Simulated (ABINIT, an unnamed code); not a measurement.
# How the form of the self-energy moves the gap of LiF (P6_3mc), part 2 of 2

How much does the gap of LiF (P6_3mc) depend on the approximation to the self-energy?

ABINIT 10.8.3.22 (patched build); LDA and many-body steps on it, plane waves. Known limits of the many-body steps: not at the basis limit; coarse k mesh.

So far. Step 5 (G0W0, Hybertsen-Louie plasmon pole): Against G0W0 in ABINIT (3×3×2 mesh, 35 bands, screening to 114.3 eV, Godby-Needs plasmon pole), the gap moves by +0.715 eV. Step 6 (G0W0, von der Linden-Horsch plasmon pole): Against G0W0 in ABINIT (3×3×2 mesh, 35 bands, screening to 114.3 eV, Godby-Needs plasmon pole), the gap moves by +0.221 eV.

**7. One-shot COHSEX**

This step: one-shot COHSEX on LDA, plane waves, norm-conserving pseudopotentials.

run.abi

```
acell 3*1.0 Angstrom
rprim 
  3.060939817494 -0.000000000024 0.000000000000
  -1.530469908727 2.650851641417 0.000000000000
  0.000000000000 0.000000000000 4.807324570000
ntypat 2
znucl 3 9
natom 4
typat 1 1 2 2
xred 
  0.333333333333 0.666666666667 0.381154260000
  0.666666666667 0.333333333333 0.881154260000
  0.333333333333 0.666666666667 0.993843740000
  0.666666666667 0.333333333333 0.493843740000
pp_dirpath "pseudos"
pseudos "Li.upf, F.upf"
ecut 36
ngkpt 3 3 2
nshiftk 1
shiftk 0 0 0
kptopt 1
chksymbreak 0
istwfk *1
occopt 1
irdwfk 1
optdriver 4
nband 35
gwcalctyp 7
ecutsigx 36
symsigma 1
nkptgw 1
kptgw 
  0.0000000000 0.0000000000 0.0000000000
bdgw 
  8 12
ecuteps 4.2
irdscr 1
indata_prefix "in"
outdata_prefix "out"
tmpdata_prefix "tmp"
```

Started as:

```bash
$ abinit run.abi > log
```

Numbers of over 12 decimals in the logs are rounded to 6 here.

Log:

```text
.Version 10.8.3.22 of ABINIT. v10.8.2 released Aug 2026.

 Symmetries : space group P6_3 m c (#186); Bravais hP (primitive hexag.)
[... echo of the input left out ...]
== DATASET  1 ==================================================================
-   mpi_nproc: 1, omp_nthreads: -1 (-1 if OMP is not activated)

--- !DatasetInfo
iteration_state: {dtset: 1, }
dimensions: {natom: 4, nkpt: 6, mband: 35, nsppol: 1, nspinor: 1, nspden: 1, mpw: 2730, }
cutoff_energies: {ecut:  36.0, pawecutdg:  -1.0, }
[...]
10  -2.751 -22.530 -30.170   3.294   1.000   0.000 -26.876  -4.347  -7.098
       11   4.878  -9.847  -4.920  -3.104   1.000   0.000  -8.024   1.823   6.701
       12   9.090 -12.247  -6.707  -3.087   1.000   0.000  -9.794   2.452  11.542

== END DATASET(S) ==============================================================
================================================================================

 -outvars: echo values of variables after computation  --------
           etotal      0.0000000000E+00
            nband          35
             nkpt           6
          spgroup         186
 [... the other variables as echoed above ...]

 Calculation completed.
```

This step gave:

```
quasiparticle gap on the points computed              : 13.80 eV
starting gap on the mesh                              : 7.629 eV
k of the valence top                                  : 0, 0, 0
k of the conduction bottom                            : 0, 0, 0
least direct quasiparticle gap on the computed points : 13.80 eV
```

Against G0W0 in ABINIT (3×3×2 mesh, 35 bands, screening to 114.3 eV, Godby-Needs plasmon pole), the gap moves by +1.574 eV.

**8. One-shot Hartree-Fock**

This step: one-shot Hartree-Fock on LDA, plane waves, norm-conserving pseudopotentials.

Changes to run.abi since step 7:

```diff
@@ -26,4 +26,4 @@
 optdriver 4
-nband 35
-gwcalctyp 7
+nband 14
+gwcalctyp 5
 ecutsigx 36
@@ -35,4 +35,4 @@
   8 12
-ecuteps 4.2
-irdscr 1
+ixc_sigma 40
+fftgw 31
 indata_prefix "in"
```

Started as:

```bash
$ abinit run.abi > log
```

Log:

```text
.Version 10.8.3.22 of ABINIT. v10.8.2 released Aug 2026.

 Symmetries : space group P6_3 m c (#186); Bravais hP (primitive hexag.)
[... echo of the input left out ...]
== DATASET  1 ==================================================================
-   mpi_nproc: 1, omp_nthreads: -1 (-1 if OMP is not activated)

--- !DatasetInfo
iteration_state: {dtset: 1, }
dimensions: {natom: 4, nkpt: 6, mband: 14, nsppol: 1, nspinor: 1, nspden: 1, mpw: 2730, }
cutoff_energies: {ecut:  36.0, pawecutdg:  -1.0, }
[...]
10  -2.751 -22.530 -30.170   0.000   1.000   0.000 -30.170  -7.640 -10.391
       11   4.878  -9.847  -4.920   0.000   1.000   0.000  -4.920   4.927   9.805
       12   9.090 -12.247  -6.707   0.000   1.000   0.000  -6.707   5.540  14.630

== END DATASET(S) ==============================================================
================================================================================

 -outvars: echo values of variables after computation  --------
           etotal      0.0000000000E+00
            nband          14
             nkpt           6
          spgroup         186
 [... the other variables as echoed above ...]

 Calculation completed.
```

Numbers from this step:

```yaml
quasiparticle_gap_on_the_points_computed: 20.20 eV
starting_gap_on_the_mesh: 7.629 eV
k_of_the_valence_top: 0, 0, 0
k_of_the_conduction_bottom: 0, 0, 0
least_direct_quasiparticle_gap_on_the_computed_points: 20.20 eV
```

Against G0W0 in ABINIT (3×3×2 mesh, 35 bands, screening to 114.3 eV, Godby-Needs plasmon pole), the gap moves by +7.971 eV.

**9. Screening, 3×3×2 mesh, 35 bands, screening to 114.3 eV**

This step: RPA screening on LDA, plane waves, norm-conserving pseudopotentials.

Changes to run.abi since step 8:

```diff
@@ -25,14 +25,14 @@
 irdwfk 1
-optdriver 4
-nband 14
-gwcalctyp 5
-ecutsigx 36
-symsigma 1
-nkptgw 1
-kptgw 
-  0.0000000000 0.0000000000 0.0000000000
-bdgw 
-  8 12
-ixc_sigma 40
-fftgw 31
+optdriver 3
+nband 35
+ecuteps 4.2
+inclvkb 2
+awtr 1
+symchi 1
+gwcalctyp 2
+nfreqre 16
+freqremax 40 eV
+nfreqim 8
+spmeth 1
+nomegasf 120
 indata_prefix "in"
```

Started as:

```bash
$ abinit run.abi > log
```

Log:

```text
.Version 10.8.3.22 of ABINIT. v10.8.2 released Aug 2026.

 Symmetries : space group P6_3 m c (#186); Bravais hP (primitive hexag.)
[... echo of the input left out ...]
== DATASET  1 ==================================================================
-   mpi_nproc: 1, omp_nthreads: -1 (-1 if OMP is not activated)

--- !DatasetInfo
iteration_state: {dtset: 1, }
dimensions: {natom: 4, nkpt: 6, mband: 35, nsppol: 1, nspinor: 1, nspden: 1, mpw: 2730, }
cutoff_energies: {ecut:  36.0, pawecutdg:  -1.0, }
electrons: {nelect:   2.00000000E+01, charge:   0.00000000E+00, occopt:   1.00000000E+00, tsmear:   1.00000000E-02, }

 SCREENING: Calculation of the susceptibility and dielectric matrices

 Based on a program developped by R.W. Godby, V. Olevano, G. Onida, and L. Reining.
 Incorporated in ABINIT by V. Olevano, G.-M. Rignanese, and M. Torrent.
.Using double precision arithmetic ; gwpc =  8

[... cell and pseudopotentials left out ...]
--------------------------------------------------------------------------------

 ==== K-mesh for the wavefunctions ====
 Number of points in the irreducible wedge :     6
[... list of points left out ...]
 Together with 12 symmetry operations and time-reversal symmetry
 yields    18 points in the full Brillouin Zone.

 ==== Q-mesh for the screening function ====
 Number of points in the irreducible wedge :     6
[... list of points left out ...]
 Together with 12 symmetry operations and time-reversal symmetry
 yields    18 points in the full Brillouin Zone.

 setmesh: FFT mesh size selected  =    20x   20x   36
          total number of points  =        14400

 vcoul_init : cutoff-mode = AUXILIARY_FUNCTION
 q-points for optical limit:   1
     1)      0.000010    0.000020    0.000030

- screening: taking advantage of time-reversal symmetry
- Maximum band index for partially occupied states nbvw = 10
- Remaining bands to be divided among processors   nbcw = 25
- Number of bands treated by each node ~25

 Number of electrons calculated from density =   20.0000; Expected =   20.0000
 average of density, n =  0.075978
 r_s =    1.4647
 omega_plasma =   26.5889 [eV]

 calculating chi0 at frequencies [eV] :
  1    0.000000E+00    0.000000E+00
  2    2.666667E+00    0.000000E+00
  3    5.333333E+00    0.000000E+00
[...]
23    0.000000E+00    6.771732E+01
 24    0.000000E+00    9.534672E+01

--------------------------------------------------------------------------------
  q-point number  1        q = ( 0.000000, 0.000000, 0.000000) [r.l.u.]
--------------------------------------------------------------------------------
[... chi0 elements left out ...]
  [... further frequencies ...]

 No. of calculated frequencies >  15, stop printing
 For q-point:  0.000010 0.000020 0.000030
  dielectric constant =   1.8583
  dielectric constant without local fields =   1.9378

  Average fulfillment of the sum rule on Im[epsilon] for q-point    1 :     32.74  [%]
[... wings left out ...]
  q-point number  2        q = ( 0.333333, 0.000000, 0.000000) [r.l.u.]
--------------------------------------------------------------------------------
[... chi0 elements left out ...]
  [... further frequencies ...]

 No. of calculated frequencies >  15, stop printing
  Average fulfillment of the sum rule on Im[epsilon] for q-point    2 :     40.65  [%]

 [... 4 further q-points ...]
```

This step gave:

- ε∞ with local fields, on this mesh, along the program's q direction: 1.858
- the same without local fields: 1.938
- plasma frequency: 26.59 eV
- plane waves in the screening matrix: 111

**10. G0W0, contour deformation**

This step: G0W0 on LDA, plane waves, norm-conserving pseudopotentials.

Changes to run.abi since step 9:

```diff
@@ -25,14 +25,14 @@
 irdwfk 1
-optdriver 3
+optdriver 4
 nband 35
+gwcalctyp 2
+ecutsigx 36
+symsigma 1
+nkptgw 1
+kptgw 
+  0.0000000000 0.0000000000 0.0000000000
+bdgw 
+  8 12
 ecuteps 4.2
-inclvkb 2
-awtr 1
-symchi 1
-gwcalctyp 2
-nfreqre 16
-freqremax 40 eV
-nfreqim 8
-spmeth 1
-nomegasf 120
+irdscr 1
 indata_prefix "in"
```

Started as:

```bash
$ abinit run.abi > log
```

Log:

```text
.Version 10.8.3.22 of ABINIT. v10.8.2 released Aug 2026.

 Symmetries : space group P6_3 m c (#186); Bravais hP (primitive hexag.)
[... echo of the input left out ...]
== DATASET  1 ==================================================================
-   mpi_nproc: 1, omp_nthreads: -1 (-1 if OMP is not activated)

--- !DatasetInfo
iteration_state: {dtset: 1, }
dimensions: {natom: 4, nkpt: 6, mband: 35, nsppol: 1, nspinor: 1, nspden: 1, mpw: 2730, }
cutoff_energies: {ecut:  36.0, pawecutdg:  -1.0, }
[...]
9  -2.904 -22.386 -30.091   4.762   0.816  -0.226 -24.786  -2.400  -5.304
[...]
12   9.090 -12.247  -6.707  -2.266   0.877  -0.140  -9.375   2.872  11.962
       12   0.000   0.000   0.000  -0.002   0.000   0.000  -0.002  -0.002  -0.002

== END DATASET(S) ==============================================================
================================================================================

 -outvars: echo values of variables after computation  --------
           etotal      0.0000000000E+00
            nband          35
             nkpt           6
          spgroup         186
 [... the other variables as echoed above ...]

 Calculation completed.
```

Numbers from this step:

```yaml
g0w0_gap_on_the_points_computed: 12.21 eV
starting_gap_on_the_mesh: 7.629 eV
k_of_the_valence_top: 0, 0, 0
k_of_the_conduction_bottom: 0, 0, 0
least_direct_g0w0_gap_on_the_computed_points: 12.21 eV
```

Against G0W0 in ABINIT (3×3×2 mesh, 35 bands, screening to 114.3 eV, Godby-Needs plasmon pole), the gap moves by −0.015 eV.

**11. Side by side**

```
                                     run   mesh  bands  screening cutoff (eV)  DFT gap (eV)  gap on the mesh (eV)  direct (eV)  ε∞ used
          G0W0, Godby-Needs plasmon pole  3×3×2     35                  114.3         7.629                12.225       12.225     1.86
      G0W0, Hybertsen-Louie plasmon pole  3×3×2     35                  114.3         7.629                12.940       12.940     1.86
G0W0, von der Linden-Horsch plasmon pole  3×3×2     35                  114.3         7.629                12.446       12.446     1.86
                         one-shot COHSEX  3×3×2     35                  114.3         7.629                13.799       13.799     1.86
                   one-shot Hartree-Fock  3×3×2      -                      -         7.629                20.196       20.196        -
               G0W0, contour deformation  3×3×2     35                  114.3         7.629                12.210       12.210     1.86
```

**12. What came out**

| Quantity | Value |
| --- | --- |
| G0W0, Godby-Needs plasmon pole | 12.225 eV |
| G0W0, Hybertsen-Louie plasmon pole | 12.940 eV |
| G0W0, von der Linden-Horsch plasmon pole | 12.446 eV |
| one-shot COHSEX | 13.799 eV |
| one-shot Hartree-Fock | 20.196 eV |
| G0W0, contour deformation | 12.210 eV |
| known limits | not at the basis limit; coarse k mesh |

G0W0, Hybertsen-Louie plasmon pole: +0.715 eV against G0W0, Godby-Needs plasmon pole. G0W0, von der Linden-Horsch plasmon pole: +0.221 eV against G0W0, Godby-Needs plasmon pole. One-shot COHSEX: +1.574 eV against G0W0, Godby-Needs plasmon pole. One-shot Hartree-Fock: +7.971 eV against G0W0, Godby-Needs plasmon pole. G0W0, contour deformation: −0.015 eV against G0W0, Godby-Needs plasmon pole. Bare exchange alone opens the gap to 20.20 eV; against G0W0, correlation takes back 7.97 eV. Static COHSEX lies above G0W0: it lacks the factor Z and overstates the Coulomb hole of the filled states. Bands and cutoff are finite, so the gap is not at the basis limit. The miss can reach some tenths of an eV and take either sign; the mesh is an error of its own. In the G0W0 runs levels were corrected at 1 k point alone, so a gap called «on the mesh» is the least over those, and an edge elsewhere would be missed. The 3×3×2 mesh is coarse for this cell, which bears on the long-range parts of exchange and screening.

[Paths, hosts, dates, memory and timing lines, banners, echoed tables and standing remarks are left out of the program output.]

[Logs are printed without paths, hosts, clocks, repeated set-up lines and the standing remarks that a program may print on its own settings, such as how far it seeks lower states.]

[Runs of the session that timed out or met a known fault of the program may be left out.]

[Hosts, paths, dates, database ids (printed as entryN), source tags and the programs' standing remarks are cut or masked in the printed files.]

[G0W0 gaps are taken among the corrected bands and points alone; a level outside them can change the order at an edge.]

[Where the unnamed code stands beside ABINIT at settings called matched, ABINIT's density can come from a denser mesh and the files from another edition; pairs whose starting gaps differed by over 0.03 eV were left out, so agreement reads better than it is.]
